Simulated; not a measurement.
**Optical spectrum of HfS2 (model structure), level by level**

How far do the settings move the optical read-outs of HfS2 (model structure)? The cell was made here by substitution or stacking, whether or not such a phase is known.

Main program and level: unnamed code; DFT, PBE, plane-wave PAW, default files, scalar-relativistic, independent-particle optical response without local fields.

## Step 1: Set-up

The cell holds 3 atoms: 1 Hf and 2 S. Cell: a = 3.549 Å, b = 3.549 Å, c = 29.615 Å, α = 90.0°, β = 90.0°, γ = 60.0°. All Ti replaced by Hf in a single layer of TiS2. Vacuum lies along c. The height across the vacuum is the one that the program set for its solve, not the one typed.

## Step 2: Relaxation

The structure was built or cut out here, so it is relaxed before any spectrum is computed.

This step: DFT, PBE, plane-wave PAW, default files, scalar-relativistic, relaxation.

The input, input.yaml:

```yaml
crystal:
  lattice:
    - [3.54945476, 0.0, 0.0]
    - [1.77486281, 3.07383979, 0.0]
    - [0.0, 0.0, 18.80506101]
  atoms:
    - { symbol: Hf, position: [0.0, 0.0, 0.50008804] }
    - { symbol: S, position: [0.33278501, 0.33278501, 0.57730387] }
    - { symbol: S, position: [0.66604039, 0.66604039, 0.42269613] }
  periodic: [true, true, false]
kpoints:
  mp_grid: { grid: [9, 9, 1] }
scf:
  occupations: { method: fermi_dirac, width: 0.05 }
hamiltonian:
  xc: pbe
  pseudopotentials: { kind: paw }
output:
  forces: true
  stress: true
relax:
  f_tol: 0.02
  max_steps: 50
  cell: {}
```

Command:

```
$ dft run input.yaml --threads 4 --pin off --max-ram 8192MiB --backend cpu --events-out ev --progress --plain --runs-dir out
```

Numbers of over 12 decimals in the logs are rounded to 6 here.

Output:

```text
[...]
F+E_penalty+E_count = -17530.20499671 eV   max|allowed force component| = 7.619e-3 eV/Å   (the final SCF, on the basis selected at the relaxed cell)
  cell:  # Å, volume = 342.1439 Å³
    - [3.652452, -8.11425463726503e-5, 0]
    - [1.826295, 3.163076, 0]
    - [0, 0, 29.614816]
  atoms:
    - { symbol: Hf, position: [-0.000338493, -0.000338493, 0.317513] }
    - { symbol: S, position: [0.332915, 0.332915, 0.366318] }
    - { symbol: S, position: [0.666249, 0.666249, 0.268707] }
[key lines of the parts left out:]
SCF converged after 8 iterations
Free energy (F): -17530.204997 eV
Fermi energy:    -5.770351 eV
P = ½ c Tr σ = 0.0023 N/m
```

Wall time 7.9 s (4 threads of AMD EPYC 9R45, shared host); peak memory 0.72 GiB; 30 s of CPU time.

With the open boundary the program solves in a cell lengthened to 29.6 Å along the normal; volumes below are of that cell.

Relaxation path:

```csv
step,energy less that of the first step (eV),largest force component (eV/Å),volume (Å³)
1,0.0000,0.5118,323.11
2,-0.0705,0.2275,340.92
3,-0.0724,0.1219,344.94
4,-0.0750,0.0079,342.14
5*,-0.0756,0.0076,342.14
```

Relaxation steps marked * repeat the geometry before them on a plane-wave basis chosen anew for their cell, so energy and pressure can jump there.

Forces are held to the 2 operations that the run works with; a distortion that breaks them can't arise in this run.

```csv
cell as run,before,after,change
a (Å),3.549,3.652,+2.9 %
b (Å),3.549,3.652,+2.9 %
```

Final coordinates:

```
Hf S
1.0
     3.65245   -0.00008    0.00000
     1.82629    3.16308    0.00000
     0.00000    0.00000   29.61482
Hf S
1 2
Direct
  0.99966 0.99966 0.31751
  0.33291 0.33291 0.36632
  0.66625 0.66625 0.26871
```

The relaxation ends with a largest force component of 0.0076 eV/Å.

## Step 3: Spectrum

With the density converged, the vertical transitions are summed over the zone.

This step: DFT, PBE, plane-wave PAW, default files, scalar-relativistic, independent-particle optical response without local fields.

The input, input.yaml:

```yaml
crystal:
  lattice:
    - [3.6524517615, -8.11425e-05, 0.0]
    - [1.8262949709, 3.1630761224, 0.0]
    - [0.0, 0.0, 17.89]
  atoms:
    - { symbol: Hf, position: [-0.0003384928, -0.0003384928, 0.5000007452] }
    - { symbol: S, position: [0.332914564, 0.332914564, 0.5807914613] }
    - { symbol: S, position: [0.6662493288, 0.6662493288, 0.4192085387] }
kpoints:
  mp_grid: { grid: [8, 8, 1] }
scf:
  occupations: { method: fixed }
hamiltonian:
  xc: pbe
  pseudopotentials: { kind: paw }
output:
  optics:
    e_range: [0, 10]
    de: 0.05
    sigma: 0.1
    nscf_kmesh: { grid: [16, 16, 1] }
    bands: { spectra_wanted_up_to: 10 }
```

Output:

```text
[...]
Crystal: 3 atoms, lattice volume = 206.686 Å³
Basis set: ecut = 420 eV, 3935 PW (Γ)
Bands: 23, of which v1, the nominal top of the filled ones, is band 19 counted from 1 (18 counted from 0)
[...]
k-points: 21 of 64 (time reversal used)
[...]
SCF 1 converged in 11 iterations: F = -17530.204069 eV  dr2 = 7.74e-13
[...]
SCF converged after 11 iterations
Free energy (F): -17530.204069 eV
[...]
Fermi energy:    -1.439369 eV
[...]
(head of the table of spectra)
# eps_inf(xx yy zz) = 4.151341 4.151341 2.827465
# eps_inf_bands = all
# eps_inf_summed_bands(xx yy zz) = 4.120203 4.120202 2.793493
# eps_inf_completed(xx yy zz) = 4.151341 4.151341 2.827465
# k_sum = mesh_cells
# eps2_relative_error = 0.0018
# eps_inf_relative_error = 0.0042
# f_sum_n_eff(xx yy zz) = 19.869468 19.869468 19.759602 of n_electrons = 38.000000
# f_sum_n_eff_momentum_only(xx yy zz) = 21.150470 21.150453 21.131744
# n_bands = 41
# n_bands_set_by = photon_energy
# valid_up_to_ev = 13.930064
# evaluated_top_ev = 78.050000
# all_electron_strengths = true
# band_completion = completed
# lanczos_steps = 9
# wanted_up_to_ev = 10.000000
# change_inside_cells = 0.0007 (estimated)
```

It took 18 s on 4 threads; peak memory 1.5 GiB; 69 s of CPU time.

Numbers from this step:

```
static polarisability along x                         : 4.486 Å
onset (0.5 % absorbance, or the direct gap if higher) : 2.072 eV
strongest absorbance peak                             : 2.569 eV
peak absorbance                                       : 20.71 %
least direct gap on the mesh                          : 2.072 eV
bands summed                                          : 41
spectra valid up to                                   : 13.93 eV
program's estimate of the k-sum error in Im epsilon   : 0.18 %
electrons in the f-sum                                : 19.87
```

The absorbance of the free sheet, E ∥ x or y has structure finer than the step of the table below, so its rows give means over 0.25 eV, whole bins alone (the curve runs from 0 to 10 eV). Peaks (eV: height): 2.550: 20.6, 4.600: 7.10, 5.350: 18.5, 6.350: 18.4, 8.800: 12.0, 9.800: 11.6.

The absorbance of the free sheet, E ∥ x or y by photon energy; means over each step:

photon energy (eV), absorbance of the free sheet, E ∥ x or y (%) and a bar:
```
     1.75        0.0 
     2.00        1.0 ##
     2.25        6.8 ###########
     2.50       18.0 ##############################
     2.75       14.1 ########################
     3.00        8.3 ##############
     3.25        5.4 #########
     3.50        3.8 ######
     3.75        3.0 #####
     4.00        3.1 #####
     4.25        3.7 ######
     4.50        5.9 ##########
     4.75        4.7 ########
     5.00        5.6 #########
     5.25       13.9 #######################
     5.50       16.0 ###########################
     5.75       13.5 #######################
     6.00       14.9 #########################
     6.25       16.8 ############################
     6.50       15.0 #########################
     6.75       13.4 ######################
     7.00       14.8 #########################
     7.25       12.9 ######################
     7.50       10.3 #################
     7.75        9.2 ###############
     8.00       10.4 #################
     8.25        8.9 ###############
     8.50        8.8 ###############
     8.75       11.2 ###################
     9.00       10.2 #################
     9.25        9.2 ###############
     9.50        9.2 ###############
     9.75       11.0 ##################
```

## Step 4: Uniaxial strain, x -4.0 %

Deforming the cell changes overlaps and with them gaps and oscillator strengths.

input.yaml, as its differences from that of step 3:

```diff
@@ -2,4 +2,4 @@
   lattice:
-    - [3.6524517615, -8.11425e-05, 0.0]
-    - [1.8262949709, 3.1630761224, 0.0]
+    - [3.506353691, -8.11425e-05, 0.0]
+    - [1.7532431721, 3.1630761224, 0.0]
     - [0.0, 0.0, 17.89]
@@ -10,3 +10,3 @@
 kpoints:
-  mp_grid: { grid: [8, 8, 1] }
+  mp_grid: { grid: [9, 9, 1] }
 scf:
```

Output:

```text
[...]
Crystal: 3 atoms, lattice volume = 198.418 Å³
Basis set: ecut = 420 eV, 3837 PW (Γ)
Bands: 23, of which v1, the nominal top of the filled ones, is band 19 counted from 1 (18 counted from 0)
[...]
k-points: 41 of 81 (time reversal used)
[...]
SCF 1 converged in 11 iterations: F = -17530.138090 eV  dr2 = 1.51e-12
[...]
SCF converged after 11 iterations
Free energy (F): -17530.138090 eV
[...]
Fermi energy:    -1.005152 eV
[...]
(head of the table of spectra)
# eps_inf(xx yy zz) = 4.478224 4.244416 2.895047
# eps_inf_bands = all
# eps_inf_summed_bands(xx yy zz) = 4.447898 4.213400 2.861919
# eps_inf_completed(xx yy zz) = 4.478224 4.244416 2.895047
# k_sum = mesh_cells
# eps2_relative_error = 0.0014
# eps_inf_relative_error = 0.0041
# f_sum_n_eff(xx yy zz) = 19.958167 19.914074 19.845674 of n_electrons = 38.000000
# f_sum_n_eff_momentum_only(xx yy zz) = 21.288287 21.241621 21.272279
# n_bands = 41
# n_bands_set_by = photon_energy
# valid_up_to_ev = 13.833906
# evaluated_top_ev = 78.150000
# all_electron_strengths = true
# band_completion = completed
# lanczos_steps = 9
# wanted_up_to_ev = 10.000000
# change_inside_cells = 0.0008 (estimated)
```

It took 28 s on 4 threads; peak memory 2.2 GiB.

Read-outs, printed or worked out from the files:

```
static polarisability along x                         : 4.952 Å
onset (0.5 % absorbance, or the direct gap if higher) : 1.747 eV
strongest absorbance peak                             : 5.924 eV
peak absorbance                                       : 17.95 %
least direct gap on the mesh                          : 1.747 eV
spectra valid up to                                   : 13.83 eV
program's estimate of the k-sum error in Im epsilon   : 0.14 %
electrons in the f-sum                                : 19.96
```

The atoms keep their fractional positions in the strained cell; they aren't relaxed.

The static polarisability goes from 4.49 to 4.95 Å, the least direct gap goes from 2.07 to 1.75 eV, the onset goes from 2.07 to 1.75 eV and the strongest peak, at 2.57 eV before, now lies at 5.92 eV (another peak of like height takes the lead), at 1.6 times the base run's time.

## Step 5: Another setting tried

In this try the input is made faulty on purpose, to show what that does.

input.yaml, the sections that differ from step 4:

```yaml
crystal:
  lattice:
    - [3.6524517615, -8.11425e-05, 0.0]
    - [1.8262949709, 3.1630761224, 0.0]
    - [0.0, 0.0, 17.89]
  atoms:
    - { symbol: Hf, position: [-0.0003384928, -0.0003384928, 0.5000007452] }
    - { symbol: S, position: [0.332914564, 0.332914564, 0.5807914613] }
    - { symbol: S, position: [0.6662493288, 0.6662493288, 0.4192085387] }
kpoints:
  mp_grid: { grid: [8, 8, 1] }
scf:
  occupations: { method: fixed }
  max_iter: 75
basis:
  ecutrho_ratio: 2
# hamiltonian, output: as in step 4
```

Output:

```text
Warning: basis.ecutrho_ratio = 2 (ecutrho = 840 eV) is below the records' recommended 1680 eV
settings of this run that can trade accuracy for cost: basis.ecutrho_ratio < 4. Do not mix this run's numbers with those of runs without the same settings; the input reference describes each key
[...]
Crystal: 3 atoms, lattice volume = 206.686 Å³
Basis set: ecut = 420 eV, 3935 PW (Γ)
Bands: 23, of which v1, the nominal top of the filled ones, is band 19 counted from 1 (18 counted from 0)
Symmetry: 2 space group operations
[...]
k-points: 21 of 64 (time reversal used)
[...]
SCF iter   1: F=—  HF=-17530.203863 eV  |F-HF|=—  |Δ(HF+E_count)|=         —  Δρ=9.33e-4  dr2=2.19e-3  ethr=1.77e-3  ⟨swp⟩=5.3  Hψ=2083  notcnv=0  defer=30
[...]
SCF iter  11: F=-17530.204788 eV  HF=-17530.204788 eV  |F-HF|=7.28e-12  |Δ(HF+E_count)|=    0.00e0  Δρ=1.61e-8  dr2=7.44e-13  ethr=1.00e-12  ⟨swp⟩=6.9  Hψ=1902  notcnv=0
SCF 1 converged in 11 iterations: F = -17530.204788 eV  dr2 = 7.44e-13
[...]
NSCF: frozen V_eff on 73 k-points
[...]
output.optics: what the bands over the 41 summed would add to eps1, eps2 and the energy-loss function is held between a lower and an upper bound (10 Lanczos steps). eps1, eps2 and their loss function (loss_summed_bands) are given on every row as the summed bands alone make them. Along an axis, on a row where the two bounds hold the loss function to about 1 % of the greater of itself and 0.5 % of |1/eps|, its cell (loss_completed) is given, with the completed eps1 and eps2 that it is formed of (a cell that is left empty reads nan in the table and null in the record). The two bounds hold it so along every axis on all 201 rows up to 10.000 eV. [rest of the remark cut]
SCF converged after 11 iterations
Free energy (F): -17530.204788 eV
[...]
Internal energy: -17530.204788 eV  (E = F + TS)
E sigma→0 (E₀):  -17530.204788 eV
Fermi energy:    -1.439194 eV
[...]
--- Band table (eV; the first three rows and the last of 21) ---
  k-point 0: bands = [... 15 lower, -4.0404, -2.2641, -1.4392, -1.4392, 0.6331, 0.6331, 1.3821, 3.8679]
  k-point 1: bands = [... 15 lower, -3.9511, -2.4117, -1.9718, -1.8187, 0.6124, 1.1222, 1.7105, 3.5803]
  k-point 2: bands = [... 15 lower, -3.7928, -3.7731, -2.3209, -1.9329, 0.2605, 1.8868, 2.2463, 3.5913]
  k-point 20: bands = [... 15 lower, -3.8154, -3.6638, -2.6800, -2.4888, -0.1285, 2.6444, 2.6893, 4.7812]
[...]
```

It took 18 s on 4 threads; peak memory 1.4 GiB; 68 s of CPU time.

The run finished. A setting was moved off its sound value on purpose, so it serves as a test and not as the result.

The fault put into the input: a density cutoff under four times the waves' (basis.ecutrho_ratio = 2).

The cure is to go back to the base run's input.

The static polarisability stays at 4.49 Å, the least direct gap stays at 2.07 eV, the onset stays at 2.07 eV and the strongest peak stays at 2.57 eV, at about the same cost.

The absorbance of the free sheet has structure finer than the step of the table below, so its rows give means over 0.25 eV, whole bins alone (the curve runs from 0 to 10 eV). Peaks (eV: height): sound run 2.550: 20.6, 4.600: 7.10, 5.350: 18.5, 6.350: 18.4, 8.800: 12.0, 9.800: 11.6; this run 2.550: 20.6, 4.600: 7.10, 5.350: 18.5, 6.350: 18.4, 8.800: 11.9, 9.800: 11.6.

The runs together. Table of absorbance of the free sheet by photon energy; means over each step:

```csv
photon energy (eV),sound run (%),this run (%)
1.75,0.00173,0.00173
2.00,1.02,1.02
2.25,6.75,6.75
2.50,18.0,18.0
2.75,14.1,14.1
3.00,8.28,8.28
3.25,5.41,5.41
3.50,3.78,3.78
3.75,3.01,3.01
4.00,3.09,3.09
4.25,3.68,3.68
4.50,5.85,5.85
4.75,4.69,4.69
5.00,5.64,5.64
5.25,13.9,13.8
5.50,16.0,15.9
5.75,13.5,13.5
6.00,14.9,14.9
6.25,16.8,16.8
6.50,15.0,15.1
6.75,13.4,13.4
7.00,14.8,14.8
7.25,12.9,12.9
7.50,10.3,10.2
7.75,9.20,9.24
8.00,10.4,10.4
8.25,8.93,8.93
8.50,8.79,8.80
8.75,11.2,11.2
9.00,10.2,10.3
9.25,9.21,9.16
9.50,9.17,9.19
9.75,11.0,11.0
```

## Step 6: Settings drawn wide

A run with unusual but legal settings.

input.yaml, the sections that differ from step 5:

```yaml
kpoints:
  mp_grid: { grid: [4, 4, 1] }
scf:
  occupations: { method: fixed }
hamiltonian:
  xc: pbe
  pseudopotentials: { kind: paw }
  hubbard: { sites: [{ species: Hf, l: d, u_eff: 4.0 }], double_counting: amf }
basis:
  ecutrho_ratio: 12
# crystal, output: as in step 5
```

Output:

```text
Hf: projections on atomic orbitals take those of the free atom [Kr 4d10] 4f14 5s2 5p6 5d2 6s2, of charge +0.00 (hamiltonian.pseudopotentials.projection_atoms); the dataset's partial waves leave at most 4.9e-5 of an orbital's norm unspanned inside its sphere
S: projections on atomic orbitals take those of the free atom [Ne] 3s2 3p4, of charge +0.00 (hamiltonian.pseudopotentials.projection_atoms); the dataset's partial waves leave at most 1.6e-7 of an orbital's norm unspanned inside its sphere
[...]
Crystal: 3 atoms, lattice volume = 206.686 Å³
Basis set: ecut = 420 eV, 3935 PW (Γ)
Bands: 23, of which v1, the nominal top of the filled ones, is band 19 counted from 1 (18 counted from 0)
Symmetry: 2 space group operations
[...]
k-points: 7 of 16 (time reversal used)
[...]
SCF iter   1: F=—  HF=-17531.100047 eV  |F-HF|=—  |Δ(HF+E_count)|=         —  Δρ=3.12e-2  dr2=3.29e0  ethr=3.10e-3  ⟨swp⟩=5.0  Hψ=666  notcnv=0  defer=9
[...]
SCF iter  13: F=-17530.292231 eV  HF=-17530.292231 eV  |F-HF|=2.91e-11  |Δ(HF+E_count)|=  7.28e-12  Δρ=2.18e-8  dr2=7.17e-13  ethr=1.00e-12  ⟨swp⟩=6.9  Hψ=665  notcnv=0
SCF 1 converged in 13 iterations: F = -17530.292231 eV  dr2 = 7.17e-13
[...]
SCF converged after 13 iterations
Free energy (F): -17530.292231 eV
[...]
Internal energy: -17530.292231 eV  (E = F + TS)
E sigma→0 (E₀):  -17530.292231 eV
Fermi energy:    -1.416195 eV
[...]
DFT+U double counting: amf (around mean field; hamiltonian.hubbard.double_counting)
--- Band table (eV; the first three rows and the last of 7) ---
  k-point 0: bands = [... 15 lower, -4.2105, -2.2398, -1.4162, -1.4162, 0.8997, 0.8997, 1.6093, 3.8839]
  k-point 1: bands = [... 15 lower, -3.9741, -3.7080, -2.2607, -1.9055, 0.5104, 2.1639, 2.4755, 3.3396]
  k-point 2: bands = [... 15 lower, -3.9556, -3.6527, -2.6546, -2.4694, 0.1123, 2.8377, 2.9558, 4.6349]
  k-point 6: bands = [... 15 lower, -3.9556, -3.6527, -2.6546, -2.4694, 0.1123, 2.8377, 2.9558, 4.6350]
Occupation matrices written to <dir>
```

It took 20 s on 4 threads; peak memory 1.7 GiB; 77 s of CPU time.

The run finished with changed settings (basis.ecutrho_ratio = 12, kpoints.mp_grid.grid = [4, 4, 1] and hamiltonian.hubbard); it serves as a test.

The static polarisability goes from 4.49 to 4.14 Å, the least direct gap goes from 2.07 to 2.32 eV, the onset goes from 2.07 to 2.32 eV and the strongest peak goes from 2.57 to 2.76 eV, at about the same cost.

The absorbance of the free sheet has structure finer than the step of the table below, so its rows give means over 0.25 eV, whole bins alone (the curve runs from 0 to 10 eV). Peaks (eV: height): sound run 2.550: 20.6, 4.600: 7.10, 5.350: 18.5, 6.350: 18.4, 8.800: 12.0, 9.800: 11.6; this run 2.750: 21.0, 5.450: 20.5, 6.550: 17.6, 9.700: 12.1.

The runs together. Table of absorbance of the free sheet by photon energy; means over each step:

```csv
photon energy (eV),sound run (%),this run (%)
1.75,0.00173,0
2.00,1.02,0.00239
2.25,6.75,1.18
2.50,18.0,8.14
2.75,14.1,18.9
3.00,8.28,12.3
3.25,5.41,7.61
3.50,3.78,5.08
3.75,3.01,3.63
4.00,3.09,2.82
4.25,3.68,2.78
4.50,5.85,3.27
4.75,4.69,4.79
5.00,5.64,11.4
5.25,13.9,18.5
5.50,16.0,18.9
5.75,13.5,14.3
6.00,14.9,13.3
6.25,16.8,15.4
6.50,15.0,17.0
6.75,13.4,15.0
7.00,14.8,11.8
7.25,12.9,11.0
7.50,10.3,10.6
7.75,9.20,9.48
8.00,10.4,9.65
8.25,8.93,8.19
8.50,8.79,7.95
8.75,11.2,9.28
9.00,10.2,9.67
9.25,9.21,9.06
9.50,9.17,9.75
9.75,11.0,10.8
```

(Part 1 of 2 ends here.)

[Logs are printed without paths, hosts, clocks, repeated set-up lines and the standing remarks that a program may print on its own settings, such as how far it seeks lower states.]

[Hosts, paths, dates, database ids (printed as entryN), source tags and the programs' standing remarks are cut or masked in the printed files.]
